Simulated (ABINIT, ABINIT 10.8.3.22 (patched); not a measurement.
**GaN (F-43m): RPA correlation energy against the basis**

Aim: the RPA correlation energy of GaN (F-43m) as bands and response cutoff rise.

Calculated with ABINIT 10.8.3.22 (patched build); LDA and many-body steps on it, plane waves.

**1. Starting point**

Symmetry: F-43m, No. 216, cubic system. The conventional cell has a = 4.507 Å, b = 4.507 Å, c = 4.507 Å, α = 90.00°, β = 90.00°, γ = 90.00°. Nearest to Ga lie 4 N at 1.95 Å. N has 4 Ga at 1.95 Å nearest. Farther neighbours and most contacts between anions are not listed.

The cell and positions are those that the Materials Project relaxed with its own functionals (PBE, PBE+U or r2SCAN), kept fixed. This is not the form that GaN usually takes at ambient conditions.

**2. Empty states on the mesh, 4×4×4 mesh, 146 bands**

This step: ABINIT 10.8.3.22 (patched build); DFT, LDA, plane waves, norm-conserving pseudopotentials.

The sums over transitions need many empty states on a uniform mesh; this step solves for them.

Contents of run.abi:

```
acell 3*1.0 Angstrom
rprim 
  0.000000000000 2.253500607500 2.253500607500
  2.253500607500 0.000000000000 2.253500607500
  2.253500607500 2.253500607500 0.000000000000
ntypat 2
znucl 31 7
natom 2
typat 1 2
xred 
  0.000000000000 0.000000000000 0.000000000000
  0.750000000000 0.750000000000 0.750000000000
pp_dirpath "pseudos"
pseudos "Ga.upf, N.upf"
ecut 36
ngkpt 4 4 4
nshiftk 1
shiftk 0 0 0
kptopt 1
chksymbreak 0
iscf -2
irdden 1
istwfk *1
nband 146
nbdbuf 12
tolwfr 1e-09
nstep 60
prtvol 0
indata_prefix "in"
outdata_prefix "out"
tmpdata_prefix "tmp"
```

Run with:

```bash
$ abinit run.abi > log
```

Numbers of over 12 decimals in the logs are rounded to 6 here.

The log of the run:

```text
.Version 10.8.3.22 of ABINIT. v10.8.2 released Aug 2026.

 Symmetries : space group F-4 3 m (#216); Bravais cF (face-center cubic)
[... echo of the input left out ...]
== DATASET  1 ==================================================================
-   mpi_nproc: 1, omp_nthreads: -1 (-1 if OMP is not activated)

--- !DatasetInfo
iteration_state: {dtset: 1, }
dimensions: {natom: 2, nkpt: 8, mband: 146, nsppol: 1, nspinor: 1, nspden: 1, mpw: 1639, }
cutoff_energies: {ecut:  36.0, pawecutdg:  -1.0, }
electrons: {nelect:   1.80000000E+01, charge:   0.00000000E+00, occopt:   1.00000000E+00, tsmear:   1.00000000E-02, }

 Real(R)+Recip(G) space primitive vectors, cartesian coordinates (Bohr,Bohr^-1):
 R(1)=  0.0000000  4.2584990  4.2584990  G(1)= -0.1174123  0.1174123  0.1174123
 R(2)=  4.2584990  0.0000000  4.2584990  G(2)=  0.1174123 -0.1174123  0.1174123
 R(3)=  4.2584990  4.2584990  0.0000000  G(3)=  0.1174123  0.1174123 -0.1174123
 Unit cell volume ucvol=  1.5445417E+02 bohr^3
 Angles (23,13,12)=  6.00000000E+01  6.00000000E+01  6.00000000E+01 degrees

 getcut: wavevector=  0.0000  0.0000  0.0000  ngfft=  36  36  36
         ecut(hartree)=     36.000   => boxcut(ratio)=   2.21317

 getcut : COMMENT -
  Note that boxcut > 2.2 ; recall that boxcut=Gcut(box)/Gcut(sphere) = 2
  is sufficient for exact treatment of convolution.
  Such a large boxcut is a waste : you could raise ecut
  e.g. ecut=   44.083054 Hartrees makes boxcut=2

--- Pseudopotential description ------------------------------------------------
- Ga Generated using ONCVPSP code by D. R. Hamann
- 31.00000  13.00000  180309                  znucl, zion, pspdat
12 -1012 2 -1 1858                            pspcod,pspxc,lmax,lloc,mmax
     nproj     2     2     2
  pspatm : epsatm=   24.58383104
         --- l  ekb(1:nproj) -->
             0    7.046673    1.171794
             1    6.542514    1.190586
             2   -8.404011   -2.823845
 pspatm: atomic psp has been read  and splines computed

- N Generated using ONCVPSP code by D. R. Hamann
-  7.00000   5.00000  180309                  znucl, zion, pspdat
12 -1012 1 -1 1058                            pspcod,pspxc,lmax,lloc,mmax
     nproj     2     2     0
  pspatm : epsatm=    5.30777321
         --- l  ekb(1:nproj) -->
[...]
pspatm: atomic psp has been read  and splines computed

--------------------------------------------------------------------------------

================================================================================
 prteigrs : about to open file out_EIG
 Non-SCF case, kpt    1 (  0.00000  0.00000  0.00000), residuals and eigenvalues=
  4.53E-11  1.85E-10  1.33E-10  2.27E-10  1.67E-10  2.94E-10  8.90E-11  1.13E-10
  2.56E-10  4.81E-10  2.17E-11  3.43E-10  9.87E-10  4.21E-10  5.55E-11  1.26E-10
  7.92E-10  1.65E-10  4.57E-10  4.12E-10  7.15E-11  7.93E-11  2.10E-10  4.31E-11
[...]
1.91E-03  7.35E-04
 -3.9795E-01 -3.1915E-01 -3.1915E-01 -3.1915E-01 -3.0775E-01 -3.0775E-01
  1.8212E-01  1.8212E-01  1.8212E-01  2.4715E-01  5.5535E-01  5.5535E-01
  5.5535E-01  8.1792E-01  8.6882E-01  8.6882E-01  8.6882E-01  9.0756E-01
[...]
6.1617E+00  6.1617E+00  6.1617E+00  6.2172E+00  6.2172E+00  6.2765E+00
  6.2765E+00  6.2765E+00  6.2870E+00  6.2870E+00  6.7023E+00  6.7025E+00
  6.7031E+00  6.7634E+00
 prteigrs : prtvol=0 or 1, do not print more k-points.

--- !ResultsGS
iteration_state: {dtset: 1, }
comment   : Summary of ground state results
lattice_vectors:
- [  0.0000000,   4.2584990,   4.2584990, ]
- [  4.2584990,   0.0000000,   4.2584990, ]
- [  4.2584990,   4.2584990,   0.0000000, ]
lattice_lengths: [   6.02243,    6.02243,    6.02243, ]
lattice_angles: [ 60.000,  60.000,  60.000, ] # degrees, (23, 13, 12)
lattice_volume:   1.5445417E+02
convergence: {deltae:  0.000E+00, res2:  0.000E+00, residm:  9.952E-10, diffor:  0.000E+00, }
etotal    :  -8.67733219E+01
entropy   :   0.00000000E+00
fermie    :   1.82122820E-01
cartesian_stress_tensor: null
pressure_GPa: null
xred      :
- [  0.0000E+00,   0.0000E+00,   0.0000E+00, Ga]
- [  7.5000E-01,   7.5000E-01,   7.5000E-01,  N]
cartesian_forces: null
force_length_stats: {min: null, max: null, mean: null, }

 Integrated electronic density in atomic spheres:
 ------------------------------------------------
 Atom  Sphere_radius  Integrated_density
[...]
================================================================================

 ----iterations are completed or convergence reached----

 Mean square residual over all n,k,spin=   32.696E-11; max=  99.521E-11
 reduced coordinates (array xred) for    2 atoms
       0.000000000000      0.000000000000      0.000000000000
       0.750000000000      0.750000000000      0.750000000000

 cartesian coordinates (angstrom) at end:
    1      0.000000     0.000000     0.000000
    2      3.380251     3.380251     3.380251
 length scales=  1.889726125908  1.889726125908  1.889726125908 bohr
              =  1.000000000000  1.000000000000  1.000000000000 angstroms
 prteigrs : about to open file out_EIG
 Eigenvalues (hartree) for nkpt=   8  k points:
 kpt#   1, nband=146, wtk=  0.01563, kpt=  0.0000  0.0000  0.0000 (reduced coord)
[...]
6.14167    6.16022    6.16022    6.16022    6.16174    6.16174    6.16174    6.21722
   6.21722    6.27654    6.27654    6.27654    6.28699    6.28699    6.70235    6.70250
   6.70311    6.76342
 prteigrs : prtvol=0 or 1, do not print more k-points.

== END DATASET(S) ==============================================================
================================================================================

 -outvars: echo values of variables after computation  --------
            nband         146
             nkpt           8
          spgroup         216
 [... the other variables as echoed above ...]

 Calculation completed.
```

Run time: 78 s. Hardware: 1 MPI rank of Arm Neoverse V1, shared host; peak memory 0.09 GiB.

This step gave:

```yaml
gap: 1.770 eV
k_of_the_valence_top: 0, 0, 0
k_of_the_conduction_bottom: 0, 0, 0
least_direct_gap: 1.770 eV
k_points_computed: 8
lowest_point_of_the_top_converged_band_above_the_valence_top: 162.7137 eV
```

On this mesh the gap is 1.770 eV.

The density comes from a self-consistent run that is not shown.

**3. RPA energy: 4×4×4 mesh, 29 bands, screening to 65.3 eV**

The RPA dielectric matrix is built and inverted for each q.

This step: RPA screening on LDA, plane waves, norm-conserving pseudopotentials.

Edit run.abi of step 2 so:

```diff
@@ -20,10 +20,15 @@
 chksymbreak 0
-iscf -2
-irdden 1
 istwfk *1
-nband 146
-nbdbuf 12
-tolwfr 1e-09
-nstep 60
-prtvol 0
+occopt 1
+irdwfk 1
+optdriver 3
+nband 29
+ecuteps 2.4
+inclvkb 2
+awtr 1
+symchi 1
+gwcalctyp 1
+nfreqre 0
+nfreqim 8
+gwrpacorr 1
 indata_prefix "in"
```

Run with:

```bash
$ abinit run.abi > log
```

The log of the run:

```text
.Version 10.8.3.22 of ABINIT. v10.8.2 released Aug 2026.

 Symmetries : space group F-4 3 m (#216); Bravais cF (face-center cubic)
[... echo of the input left out ...]
== DATASET  1 ==================================================================
-   mpi_nproc: 1, omp_nthreads: -1 (-1 if OMP is not activated)

--- !DatasetInfo
iteration_state: {dtset: 1, }
dimensions: {natom: 2, nkpt: 8, mband: 29, nsppol: 1, nspinor: 1, nspden: 1, mpw: 1639, }
cutoff_energies: {ecut:  36.0, pawecutdg:  -1.0, }
electrons: {nelect:   1.80000000E+01, charge:   0.00000000E+00, occopt:   1.00000000E+00, tsmear:   1.00000000E-02, }

 SCREENING: Calculation of the susceptibility and dielectric matrices

 Based on a program developped by R.W. Godby, V. Olevano, G. Onida, and L. Reining.
 Incorporated in ABINIT by V. Olevano, G.-M. Rignanese, and M. Torrent.
.Using double precision arithmetic ; gwpc =  8

[... cell and pseudopotentials left out ...]
--------------------------------------------------------------------------------

 ==== K-mesh for the wavefunctions ====
 Number of points in the irreducible wedge :     8
[... list of points left out ...]
 Together with 24 symmetry operations and time-reversal symmetry
 yields    64 points in the full Brillouin Zone.

 ==== Q-mesh for the screening function ====
 Number of points in the irreducible wedge :     8
[... list of points left out ...]
 Together with 24 symmetry operations and time-reversal symmetry
 yields    64 points in the full Brillouin Zone.

 setmesh: FFT mesh size selected  =    24x   24x   24
          total number of points  =        13824

 vcoul_init : cutoff-mode = AUXILIARY_FUNCTION
 q-points for optical limit:   1
     1)      0.000010    0.000020    0.000030

- screening: taking advantage of time-reversal symmetry
- Maximum band index for partially occupied states nbvw = 9
- Remaining bands to be divided among processors   nbcw = 20
- Number of bands treated by each node ~20

 Number of electrons calculated from density =   18.0000; Expected =   18.0000
 average of density, n =  0.116539
 r_s =    1.2700
 omega_plasma =   32.9300 [eV]

 calculating chi0 at frequencies [eV] :
  1    0.000000E+00    0.000000E+00
  2    0.000000E+00    1.343289E+03
  3    0.000000E+00    2.404413E+02
[...]
8    0.000000E+00    3.079585E+00
  9    0.000000E+00    5.512287E-01

--------------------------------------------------------------------------------
  q-point number  1        q = ( 0.000000, 0.000000, 0.000000) [r.l.u.]
--------------------------------------------------------------------------------
[... chi0 elements left out ...]
  [... further frequencies ...]

 For q-point:  0.000010 0.000020 0.000030
  dielectric constant =   9.6489
  dielectric constant without local fields =   9.9376

  Average fulfillment of the sum rule on Im[epsilon] for q-point    1 :     31.87  [%]
[... wings left out ...]
  q-point number  2        q = ( 0.250000, 0.000000, 0.000000) [r.l.u.]
--------------------------------------------------------------------------------
[... chi0 elements left out ...]
  [... further frequencies ...]

  Average fulfillment of the sum rule on Im[epsilon] for q-point    2 :     49.49  [%]

 [... 6 further q-points ...]
```

Elapsed: 8.2 s, on 1 MPI rank; peak memory 0.11 GiB.

Numbers from this step:

- ε∞ with local fields, on this mesh, along the program's q direction: 9.649
- the same without local fields: 9.938
- plasma frequency: 32.93 eV
- plane waves in the screening matrix: 27
- RPA correlation energy: -8.551 eV

Local fields lower ε∞ by 3 %. On a Γ-centred mesh this coarse the value itself is usually too large, while a short band sum pulls it down.

**4. RPA energy: 4×4×4 mesh, 53 bands, screening to 108.8 eV**

Edit run.abi of step 3 so:

```diff
@@ -24,4 +24,4 @@
 optdriver 3
-nband 29
-ecuteps 2.4
+nband 53
+ecuteps 4
 inclvkb 2
```

Run with:

```bash
$ abinit run.abi > log
```

The log of the run:

```text
.Version 10.8.3.22 of ABINIT. v10.8.2 released Aug 2026.

 Symmetries : space group F-4 3 m (#216); Bravais cF (face-center cubic)
[... echo of the input left out ...]
== DATASET  1 ==================================================================
-   mpi_nproc: 1, omp_nthreads: -1 (-1 if OMP is not activated)

--- !DatasetInfo
iteration_state: {dtset: 1, }
dimensions: {natom: 2, nkpt: 8, mband: 53, nsppol: 1, nspinor: 1, nspden: 1, mpw: 1639, }
cutoff_energies: {ecut:  36.0, pawecutdg:  -1.0, }
electrons: {nelect:   1.80000000E+01, charge:   0.00000000E+00, occopt:   1.00000000E+00, tsmear:   1.00000000E-02, }

 SCREENING: Calculation of the susceptibility and dielectric matrices

 Based on a program developped by R.W. Godby, V. Olevano, G. Onida, and L. Reining.
 Incorporated in ABINIT by V. Olevano, G.-M. Rignanese, and M. Torrent.
.Using double precision arithmetic ; gwpc =  8

[... cell and pseudopotentials left out ...]
--------------------------------------------------------------------------------

 ==== K-mesh for the wavefunctions ====
 Number of points in the irreducible wedge :     8
[...]
- Number of bands treated by each node ~44

 Number of electrons calculated from density =   18.0000; Expected =   18.0000
 average of density, n =  0.116539
 r_s =    1.2700
 omega_plasma =   32.9300 [eV]

 calculating chi0 at frequencies [eV] :
  1    0.000000E+00    0.000000E+00
  2    0.000000E+00    1.343289E+03
  3    0.000000E+00    2.404413E+02
[...]
8    0.000000E+00    3.079585E+00
  9    0.000000E+00    5.512287E-01

--------------------------------------------------------------------------------
  q-point number  1        q = ( 0.000000, 0.000000, 0.000000) [r.l.u.]
--------------------------------------------------------------------------------
[... chi0 elements left out ...]
  [... further frequencies ...]

 For q-point:  0.000010 0.000020 0.000030
  dielectric constant =   9.4322
  dielectric constant without local fields =   9.9893

  Average fulfillment of the sum rule on Im[epsilon] for q-point    1 :     52.83  [%]
[... wings left out ...]
  q-point number  2        q = ( 0.250000, 0.000000, 0.000000) [r.l.u.]
--------------------------------------------------------------------------------
[... chi0 elements left out ...]
  [... further frequencies ...]

  Average fulfillment of the sum rule on Im[epsilon] for q-point    2 :     71.75  [%]

 [... 6 further q-points ...]
```

It took 17 s on 1 MPI rank; peak memory 0.16 GiB.

This step gave:

* ε∞ with local fields, on this mesh, along the program's q direction: 9.432
* the same without local fields: 9.989
* plasma frequency: 32.93 eV
* plane waves in the screening matrix: 59
* RPA correlation energy: -13.71 eV

**5. RPA energy: 4×4×4 mesh, 90 bands, screening to 163.3 eV**

Edit run.abi of step 4 so:

```diff
@@ -24,4 +24,4 @@
 optdriver 3
-nband 53
-ecuteps 4
+nband 90
+ecuteps 6
 inclvkb 2
```

Run with:

```bash
$ abinit run.abi > log
```

The log of the run:

```text
.Version 10.8.3.22 of ABINIT. v10.8.2 released Aug 2026.

 Symmetries : space group F-4 3 m (#216); Bravais cF (face-center cubic)
[... echo of the input left out ...]
== DATASET  1 ==================================================================
-   mpi_nproc: 1, omp_nthreads: -1 (-1 if OMP is not activated)

--- !DatasetInfo
iteration_state: {dtset: 1, }
dimensions: {natom: 2, nkpt: 8, mband: 90, nsppol: 1, nspinor: 1, nspden: 1, mpw: 1639, }
cutoff_energies: {ecut:  36.0, pawecutdg:  -1.0, }
[...]
[... chi0 elements left out ...]
  [... further frequencies ...]

 For q-point:  0.000010 0.000020 0.000030
  dielectric constant =   9.3475
  dielectric constant without local fields =  10.0112

  Average fulfillment of the sum rule on Im[epsilon] for q-point    1 :     74.48  [%]
[... wings left out ...]
  q-point number  2        q = ( 0.250000, 0.000000, 0.000000) [r.l.u.]
--------------------------------------------------------------------------------
[... chi0 elements left out ...]
  [... further frequencies ...]

  Average fulfillment of the sum rule on Im[epsilon] for q-point    2 :     95.85  [%]

 [... 6 further q-points ...]
```

The job ended after 44 s (1 MPI rank; peak memory 0.23 GiB).

This step gave:

```yaml
eps_infinity_with_local_fields_on_this_mesh_along_the_program_s_q_direction: 9.348
the_same_without_local_fields: 10.01
plasma_frequency: 32.93 eV
plane_waves_in_the_screening_matrix: 113
rpa_correlation_energy: -18.39 eV
```

**6. RPA energy: 4×4×4 mesh, 134 bands, screening to 215 eV**

Edit run.abi of step 5 so:

```diff
@@ -24,4 +24,4 @@
 optdriver 3
-nband 90
-ecuteps 6
+nband 134
+ecuteps 7.9
 inclvkb 2
```

Run with:

```bash
$ abinit run.abi > log
```

The log of the run:

```text
.Version 10.8.3.22 of ABINIT. v10.8.2 released Aug 2026.

 Symmetries : space group F-4 3 m (#216); Bravais cF (face-center cubic)
[... echo of the input left out ...]
== DATASET  1 ==================================================================
-   mpi_nproc: 1, omp_nthreads: -1 (-1 if OMP is not activated)

--- !DatasetInfo
iteration_state: {dtset: 1, }
dimensions: {natom: 2, nkpt: 8, mband: 134, nsppol: 1, nspinor: 1, nspden: 1, mpw: 1639, }
cutoff_energies: {ecut:  36.0, pawecutdg:  -1.0, }
[...]
[... chi0 elements left out ...]
  [... further frequencies ...]

 For q-point:  0.000010 0.000020 0.000030
  dielectric constant =   9.3317
  dielectric constant without local fields =  10.0220

  Average fulfillment of the sum rule on Im[epsilon] for q-point    1 :     95.10  [%]
[... wings left out ...]
  q-point number  2        q = ( 0.250000, 0.000000, 0.000000) [r.l.u.]
--------------------------------------------------------------------------------
[... chi0 elements left out ...]
  [... further frequencies ...]

  Average fulfillment of the sum rule on Im[epsilon] for q-point    2 :    118.81  [%]

 [... 6 further q-points ...]
```

Elapsed: 99 s, on 1 MPI rank; peak memory 0.32 GiB.

Numbers from this step:

- ε∞ with local fields, on this mesh, along the program's q direction: 9.332
- the same without local fields: 10.02
- plasma frequency: 32.93 eV
- plane waves in the screening matrix: 169
- RPA correlation energy: -22.66 eV

**7. RPA energy: 4×4×4 mesh, 53 bands, screening to 136.1 eV, 4 frequencies**

Edit run.abi of step 6 so:

```diff
@@ -24,4 +24,4 @@
 optdriver 3
-nband 134
-ecuteps 7.9
+nband 53
+ecuteps 5
 inclvkb 2
@@ -31,3 +31,3 @@
 nfreqre 0
-nfreqim 8
+nfreqim 4
 gwrpacorr 1
```

Run with:

```bash
$ abinit run.abi > log
```

The log of the run:

```text
.Version 10.8.3.22 of ABINIT. v10.8.2 released Aug 2026.

 Symmetries : space group F-4 3 m (#216); Bravais cF (face-center cubic)
[... echo of the input left out ...]
== DATASET  1 ==================================================================
-   mpi_nproc: 1, omp_nthreads: -1 (-1 if OMP is not activated)

--- !DatasetInfo
iteration_state: {dtset: 1, }
dimensions: {natom: 2, nkpt: 8, mband: 53, nsppol: 1, nspinor: 1, nspden: 1, mpw: 1639, }
cutoff_energies: {ecut:  36.0, pawecutdg:  -1.0, }
[...]
[... chi0 elements left out ...]
  [... further frequencies ...]

 For q-point:  0.000010 0.000020 0.000030
  dielectric constant =   9.4241
  dielectric constant without local fields =   9.9893

  Average fulfillment of the sum rule on Im[epsilon] for q-point    1 :     52.53  [%]
[... wings left out ...]
  q-point number  2        q = ( 0.250000, 0.000000, 0.000000) [r.l.u.]
--------------------------------------------------------------------------------
[... chi0 elements left out ...]
  [... further frequencies ...]

  Average fulfillment of the sum rule on Im[epsilon] for q-point    2 :     71.62  [%]

 [... 6 further q-points ...]
```

The job ended after 16 s (1 MPI rank; peak memory 0.16 GiB).

Numbers from this step:

| Item | Value |
| --- | --- |
| ε∞ with local fields, on this mesh, along the program's q direction | 9.424 |
| the same without local fields | 9.989 |
| plasma frequency | 32.93 eV |
| plane waves in the screening matrix | 65 |
| RPA correlation energy | -13.90 eV |

**8. The rungs together**

Times are wall times on 1 MPI rank of Arm Neoverse V1, shared host, good to a factor of about two.

```csv
bands,cutoff (eV),plane waves,frequencies,E_c (eV/atom),time
29,65.3,27,8,-4.275,8.2 s
53,108.8,59,8,-6.854,17 s
90,163.3,113,8,-9.195,44 s
134,215,169,8,-11.332,99 s
53,136.1,65,4,-6.949,16 s
```

**9. Results**

```yaml
4x4x4_mesh_29_bands_screening_to_65p3_ev: -4.275 eV/atom
4x4x4_mesh_53_bands_screening_to_108p8_ev: -6.854 eV/atom
4x4x4_mesh_90_bands_screening_to_163p3_ev: -9.195 eV/atom
4x4x4_mesh_134_bands_screening_to_215_ev: -11.332 eV/atom
limit_by_the_two_highest_rungs: -15.51 eV/atom
```

**Reading.** Rows off the diagonal of bands and cutoff are checks and stay out of the ladder. The energy is still falling: −2.136 eV/atom over the last rung. A line in cutoff^(−3/2) puts the limit near -15.51 eV/atom, 37 % beyond the top rung; the pair below gives -11.99, so the estimate is rough. The value holds the valence electrons of these pseudopotentials alone, on one mesh; differences between structures converge far faster than the total.

[Paths, hosts, dates, memory and timing lines, banners, echoed tables and standing remarks are left out of the program output.]

[Logs are printed without paths, hosts, clocks, repeated set-up lines and the standing remarks that a program may print on its own settings, such as how far it seeks lower states.]

[Runs of the session that timed out or met a known fault of the program may be left out.]

[Hosts, paths, dates, database ids (printed as entryN), source tags and the programs' standing remarks are cut or masked in the printed files.]

[G0W0 gaps are taken among the corrected bands and points alone; a level outside them can change the order at an edge.]

[Where the unnamed code stands beside ABINIT at settings called matched, ABINIT's density can come from a denser mesh and the files from another edition; pairs whose starting gaps differed by over 0.03 eV were left out, so agreement reads better than it is.]
